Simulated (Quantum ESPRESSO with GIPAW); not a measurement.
# 15N lines in one cell of Al3GaN4: counting Ga neighbours

One ordered cell of 16 atoms, built on the structure of AlN, with part of the sites taken by another element. Each N has 4 neighbours, n of them Ga and the rest Al. The table gives each site's shielding less the mean over all N atoms of the cell; the macroscopic shape term cancels in that difference. The pure end compounds are not shown. GIPAW with PBEsol and plane-wave PAW files from pslibrary 1.0.0 recipes (Al n, N n, Ga dn), cutoffs 70 and 420 Ry, a 4×4×5 mesh in every shielding run (Quantum ESPRESSO with GIPAW, a patched development version), without spin-orbit coupling. Atoms and cell are relaxed in pw.x beforehand, with a coarser mesh. The cell was built from an entry of the Crystallography Open Database, taken as a prototype, and need not be a stable phase.

The cell as used in the shielding run:

```xyz
16
Lattice="6.2629 -0.0017 -0.0016 -3.1330 5.4265 0.0000 -0.0013 -0.0007 5.0381" Properties=species:S:1:pos:R:3 pbc="T T T"
Al    1.5617    0.9016    2.5178
Al   -0.0048    3.6149    2.5178
Al    0.0075    1.8131   -0.0043
Al   -1.5590    4.5264   -0.0043
Al    3.1240    1.8036   -0.0053
Al    1.5575    4.5169   -0.0053
N     1.5619    0.9018    4.4242
N    -0.0046    3.6150    4.4242
N     4.6977    0.9034    4.4806
N     3.1312    3.6166    4.4806
N     0.0321    1.8274    1.9022
N    -1.5344    4.5406    1.9022
N     3.0980    1.7886    1.8907
N     1.5315    4.5018    1.8907
Ga    4.6984    0.9038    2.5216
Ga    3.1319    3.6171    2.5216
```

| atom | like atoms | mean bond (Å) | n | σ_iso − mean, N (ppm) |
| --- | --- | --- | --- | --- |
| 7 | 2 | 1.904 | 0 | -4.6 |
| 9 | 2 | 1.912 | 1 | 0.6 |
| 11 | 2 | 1.908 | 1 | ? |
| 13 | 2 | 1.912 | 2 | 2.0 |

**Task.** Fit σ_iso − mean, N against x, the number n of Ga neighbours; judge whether a straight line is enough, and predict the withheld row (x = 1).

1. The 3 known rows give Σx = 3, Σy = -2.0, Σx² = 5 and Σxy = 4.6.

2. Slope b = (nΣxy − ΣxΣy)/(nΣx² − (Σx)²) = 3.3000 and intercept a = (Σy − bΣx)/n = -3.96667 ppm.

3. Residuals y − a − bx, in the order of the table: -0.6, +1.3, -0.6 ppm; r.m.s. 0.90 ppm, R² = 0.900. The line accounts for 90 % of the variance, but single rows lie well off it, so it is a rough guide only.

4. At x = 1, inside the fitted range, the line gives -0.7 ppm.

5. The run gives 1.9 ppm. The line misses by -2.6 ppm; that is 2.9 times the r.m.s. of the fit.

On the line each Ga in place of Al raises the shielding by 3.3 ppm within this cell. Sites of the same n differ by up to 1.3 ppm, through bond lengths and farther neighbours. As a check without any fit, the differences weighted by the numbers of like atoms sum to zero, which fixes the withheld value up to rounding.

Wall times in the study that this comes from, which may hold more runs than are used here (PBEsol, Al3GaN4, 16 atoms, cutoff 70 Ry), all on 8 MPI ranks of Arm Neoverse V2, shared host:

| program | run | k-mesh | wall time |
| --- | --- | --- | --- |
| Quantum ESPRESSO's pw.x | cell relaxation | 2×2×3 | 3.9 min |
| Quantum ESPRESSO's pw.x | SCF | 4×4×5 | 2.6 min |
| Quantum ESPRESSO's gipaw.x | NMR shieldings | 4×4×5 | 26 min |

Each time is that of one step. Some steps read the files of earlier runs, which need not all be listed here.

[Logs are printed without paths, hosts, clocks, repeated set-up lines and the standing remarks that a program may print on its own settings, such as how far it seeks lower states.]

[Hosts, paths, dates, database ids (printed as entryN), source tags and the programs' standing remarks are cut or masked in the printed files.]

[This study's Quantum ESPRESSO runs used a patched development version (8.0dev).]
